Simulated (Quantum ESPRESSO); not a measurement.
# TiAu: magnetism against biaxial strain

Aim: follow moments and order energies of TiAu with biaxial strain.

Method: PBE; plane waves with GBRV 1.5 PBE potentials, no spin-orbit coupling, in Quantum ESPRESSO 7.5.

Most raw output is cut from this account.

## Step 1: The starting structure

It takes space group Pmma (No. 51, orthorhombic). Conventional cell: a = 4.615 Å, b = 2.955 Å, c = 4.948 Å, α = 90.00°, β = 90.00°, γ = 90.00°. Ti has 8 Au at 2.83 to 2.90 Å and 4 Ti at 2.91 to 2.96 Å nearest. Nearest to Au lie 8 Ti at 2.83 to 2.90 Å and 4 Au at 2.89 to 2.96 Å. Farther neighbours are not listed.

Structure file:

```cif
data_structure
_symmetry_space_group_name_H-M 'Pmma'
_symmetry_Int_Tables_number 51
_cell_length_a 4.6151
_cell_length_b 2.9552
_cell_length_c 4.9475
_cell_angle_alpha 90.000
_cell_angle_beta 90.000
_cell_angle_gamma 90.000
_cell_volume 67.48
loop_
_atom_site_label
_atom_site_type_symbol
_atom_site_symmetry_multiplicity
_atom_site_Wyckoff_symbol
_atom_site_fract_x
_atom_site_fract_y
_atom_site_fract_z
_atom_site_occupancy
Ti1 Ti 2 e 0.25000 0.00000 0.82019 1
Au1 Au 2 f 0.25000 0.50000 0.32411 1
```

The cell comes from Materials Project 2023-11-01, a database of computed structures, and need not be the stable phase.

## Step 2: Biaxial 0.96, ferro ++

Lengths in the Cartesian xy plane scale by the factor; z is kept. Atoms keep their fractional places. Seeded atoms are those given a starting moment.

The input, pw.in:

```
&CONTROL
  calculation = 'scf'
  prefix = 'pwscf'
  outdir = './tmp'
  pseudo_dir = './pseudo'
  disk_io = 'nowf'
  tprnfor = .true.
  tstress = .true.
/
&SYSTEM
  ibrav = 0
  celldm(1) = 8
  nat = 4
  ntyp = 2
  ecutwfc = 40
  ecutrho = 280
  nbnd = 33
  occupations = 'smearing'
  smearing = 'fd'
  degauss = 0.00367493
  nspin = 2
  starting_magnetization(1) = 0.0833
  starting_magnetization(2) = 0
/
&ELECTRONS
  conv_thr = 8d-09
  electron_maxstep = 150
  mixing_beta = 0.3
/
ATOMIC_SPECIES
Ti     47.8670 ti_pbe_v1.4.uspp.F.UPF
Au    196.9666 au_pbe_v1.uspp.F.UPF
CELL_PARAMETERS alat
   1.0465465121882    0.0000000000000    0.0000000000000
   0.0000000000000    0.6701409673233    0.0000000000000
   0.0000000000000    0.0000000000000    1.1686805710032
ATOMIC_POSITIONS crystal
Ti      0.2500000000    0.0000000000    0.8201905100
Ti      0.7500000000    0.0000000000    0.1798094900
Au      0.2500000000    0.5000000000    0.3241104800
Au      0.7500000000    0.5000000000    0.6758895200
K_POINTS automatic
6 10 6 0 0 0
```

Launch:

```
$ OMP_NUM_THREADS=1 mpirun -n 2 pw.x -nk 2 -in pw.in > pw.out
```

Wall time 2.5 min (2 MPI ranks of Intel Xeon Platinum 8488C (Sapphire Rapids), shared host); peak memory 0.5 GiB.

Spin moment in the atom's sphere by atom:

| atom | spin moment in the atom's sphere (μB) |
| --- | --- |
| Ti1 | 0.584 |
| Ti2 | 0.584 |
| Au3 | 0.031 |
| Au4 | 0.031 |

This step gave:

```
smearing term TS       : 0.02738 eV
pressure               : 15.95 GPa
magnetization          : 1.518 μB
absolute magnetization : 1.541 μB
final state            : ferromagnetic
```

## Step 3: Biaxial 0.96, antiferro +-

pw.in: that of step 2 with these lines changed.

```diff
@@ -13,6 +13,6 @@
   nat = 4
-  ntyp = 2
+  ntyp = 3
   ecutwfc = 40
   ecutrho = 280
-  nbnd = 33
+  nbnd = 32
   occupations = 'smearing'
@@ -22,3 +22,4 @@
   starting_magnetization(1) = 0.0833
-  starting_magnetization(2) = 0
+  starting_magnetization(2) = -0.0833
+  starting_magnetization(3) = 0
 /
@@ -30,3 +31,4 @@
 ATOMIC_SPECIES
-Ti     47.8670 ti_pbe_v1.4.uspp.F.UPF
+Ti1    47.8670 ti_pbe_v1.4.uspp.F.UPF
+Ti2    47.8670 ti_pbe_v1.4.uspp.F.UPF
 Au    196.9666 au_pbe_v1.uspp.F.UPF
@@ -37,4 +39,4 @@
 ATOMIC_POSITIONS crystal
-Ti      0.2500000000    0.0000000000    0.8201905100
-Ti      0.7500000000    0.0000000000    0.1798094900
+Ti1     0.2500000000    0.0000000000    0.8201905100
+Ti2     0.7500000000    0.0000000000    0.1798094900
 Au      0.2500000000    0.5000000000    0.3241104800
```

Elapsed: 2.5 min, on 2 MPI ranks; peak memory 0.52 GiB.

Spin moment in the atom's sphere by atom:

| atom | spin moment in the atom's sphere (μB) |
| --- | --- |
| Ti1 | -0.0004 |
| Ti2 | 0.0004 |
| Au3 | 0.0000 |
| Au4 | 0.0000 |

Numbers from this step:

- smearing term TS: 0.04753 eV
- pressure: 14.99 GPa
- magnetization: 0 μB
- absolute magnetization: 0 μB
- final state: non-magnetic

## Step 4: Biaxial 0.96, no spin polarisation

pw.in: that of step 3 with these lines changed.

```diff
@@ -13,3 +13,3 @@
   nat = 4
-  ntyp = 3
+  ntyp = 2
   ecutwfc = 40
@@ -20,6 +20,2 @@
   degauss = 0.00367493
-  nspin = 2
-  starting_magnetization(1) = 0.0833
-  starting_magnetization(2) = -0.0833
-  starting_magnetization(3) = 0
 /
@@ -31,4 +27,3 @@
 ATOMIC_SPECIES
-Ti1    47.8670 ti_pbe_v1.4.uspp.F.UPF
-Ti2    47.8670 ti_pbe_v1.4.uspp.F.UPF
+Ti     47.8670 ti_pbe_v1.4.uspp.F.UPF
 Au    196.9666 au_pbe_v1.uspp.F.UPF
@@ -39,4 +34,4 @@
 ATOMIC_POSITIONS crystal
-Ti1     0.2500000000    0.0000000000    0.8201905100
-Ti2     0.7500000000    0.0000000000    0.1798094900
+Ti      0.2500000000    0.0000000000    0.8201905100
+Ti      0.7500000000    0.0000000000    0.1798094900
 Au      0.2500000000    0.5000000000    0.3241104800
```

Elapsed: 56 s, on 2 MPI ranks; peak memory 0.36 GiB; 1.9 min of CPU time.

This step gave:

```yaml
smearing_term_ts: 0.04753 eV
pressure: 14.99 GPa
final_state: non-magnetic (no spin polarisation)
```

## Step 5: Biaxial 1.04, ferro ++

pw.in: that of step 4 with these lines changed.

```diff
@@ -16,3 +16,3 @@
   ecutrho = 280
-  nbnd = 32
+  nbnd = 33
   occupations = 'smearing'
@@ -20,2 +20,5 @@
   degauss = 0.00367493
+  nspin = 2
+  starting_magnetization(1) = 0.0833
+  starting_magnetization(2) = 0
 /
@@ -30,4 +33,4 @@
 CELL_PARAMETERS alat
-   1.0465465121882    0.0000000000000    0.0000000000000
-   0.0000000000000    0.6701409673233    0.0000000000000
+   1.1337587215372    0.0000000000000    0.0000000000000
+   0.0000000000000    0.7259860479336    0.0000000000000
    0.0000000000000    0.0000000000000    1.1686805710032
```

Run time: 2.5 min. Hardware: 2 MPI ranks; peak memory 0.4 GiB.

Numbers from this step:

- smearing term TS: 0.03149 eV
- pressure: -7.494 GPa
- magnetization: 2.077 μB
- absolute magnetization: 2.106 μB
- final state: ferromagnetic
- largest moment: 0.8263 μB

## Step 6: What a mistake does

As a test, an input with a fault in it is run.

pw.in: that of step 5 with these lines changed.

```diff
@@ -11,3 +11,2 @@
   ibrav = 0
-  celldm(1) = 8
   nat = 4
@@ -23,6 +22,5 @@
   starting_magnetization(2) = 0
-/
 &ELECTRONS
   conv_thr = 8d-09
-  electron_maxstep = 150
+  electron_maxstep = 60
   mixing_beta = 0.3
@@ -32,6 +30,6 @@
 Au    196.9666 au_pbe_v1.uspp.F.UPF
-CELL_PARAMETERS alat
-   1.1337587215372    0.0000000000000    0.0000000000000
-   0.0000000000000    0.7259860479336    0.0000000000000
-   0.0000000000000    0.0000000000000    1.1686805710032
+CELL_PARAMETERS angstrom
+   4.6150713700    0.0000000000    0.0000000000
+   0.0000000000    2.9551944000    0.0000000000
+   0.0000000000    0.0000000000    4.9475130000
 ATOMIC_POSITIONS crystal
```

Run time: 0.63 s. Hardware: 2 MPI ranks; peak memory 0.05 GiB.

The program refused the input before any cycle.

The program's message: “read_namelists (1): bad line in namelist &system: "&ELECTRONS" (error could be in the previous line)”

The fault put into the input: a namelist without its slash.

## Step 7: All points

The runs not shown differ from these in the moved quantity alone.

Weakly magnetic means a largest site moment between 0.06 and 0.15 μB, which need not be converged. States, by row:

| biaxial | ferro ++ | antiferro +- | no spin polarisation |
| --- | --- | --- | --- |
| 0.96 | ferromagnetic | non-magnetic | non-magnetic |
| 0.98 | ferromagnetic | non-magnetic | non-magnetic |
| 1 | ferromagnetic | non-magnetic | non-magnetic |
| 1.02 | ferromagnetic | weakly magnetic | non-magnetic |
| 1.04 | ferromagnetic | antiferromagnetic | non-magnetic |

Table of largest site moment by biaxial:

| biaxial (factor) | ferro ++ (μB) | antiferro +- (μB) |
| --- | --- | --- |
| 0.9600 | 0.584 | 4.2e-4 |
| 0.9800 | 0.663 | 5.6e-4 |
| 1.0000 | 0.725 | 0.00232 |
| 1.0200 | 0.778 | 0.110 |
| 1.0400 | 0.826 | 0.415 |

Table of energy less that of the parallel start by biaxial; values in meV a seeded atom:

| biaxial (factor) | antiferro +- | no spin polarisation |
| --- | --- | --- |
| 0.9600 | 23.2 | 23.1 |
| 0.9800 | 35.4 | 35.4 |
| 1.0000 | 48.4 | 48.4 |
| 1.0200 | 61.7 | 61.7 |
| 1.0400 | 73.0 | 75.7 |

Table of energy over the lowest by biaxial; values in meV an atom:

| biaxial (factor) | ferro ++ | antiferro +- | no spin polarisation |
| --- | --- | --- | --- |
| 0.9600 | 76.6 | 88.2 | 88.2 |
| 0.9800 | 21.9 | 39.6 | 39.6 |
| 1.0000 | 0 | 24.2 | 24.2 |
| 1.0200 | 5.31 | 36.2 | 36.1 |
| 1.0400 | 32.5 | 69.0 | 70.4 |

## Step 8: Results

```
moment, parallel start       : 0.584 to 0.826 μB
states met from these starts : antiferromagnetic, ferromagnetic, non-magnetic and weakly magnetic
```

**Reading.** The moment of the parallel start goes from 0.584 μB at 0.96 to 0.826 μB at 1.04. The net moment of the cell goes from 1.52 to 2.08 μB. The radius of the spheres follows the nearest distance, so part of the change of the site moments is the spheres'. Some or all runs of the second start lost their moments or typed signs, and their energies are those of the state reached. The largest moment of the start antiferro +- lies between 4.2e-4 and 0.415 μB. The start antiferro +- lies over the parallel one at every finished point, by 23.2 to 73.0 meV a seeded atom.

[Logs and program files are shortened in this print: banners, set-up blocks, solver, clock and traceback lines can be left out without a mark of their own.]

[Logs are printed without paths, hosts, clocks, repeated set-up lines and the standing remarks that a program may print on its own settings, such as how far it seeks lower states.]

[Hosts, paths, dates, database ids (printed as entryN), source tags and the programs' standing remarks are cut or masked in the printed files.]

[Where a cell is said to come from a database of computed structures, the database is the Materials Project.]
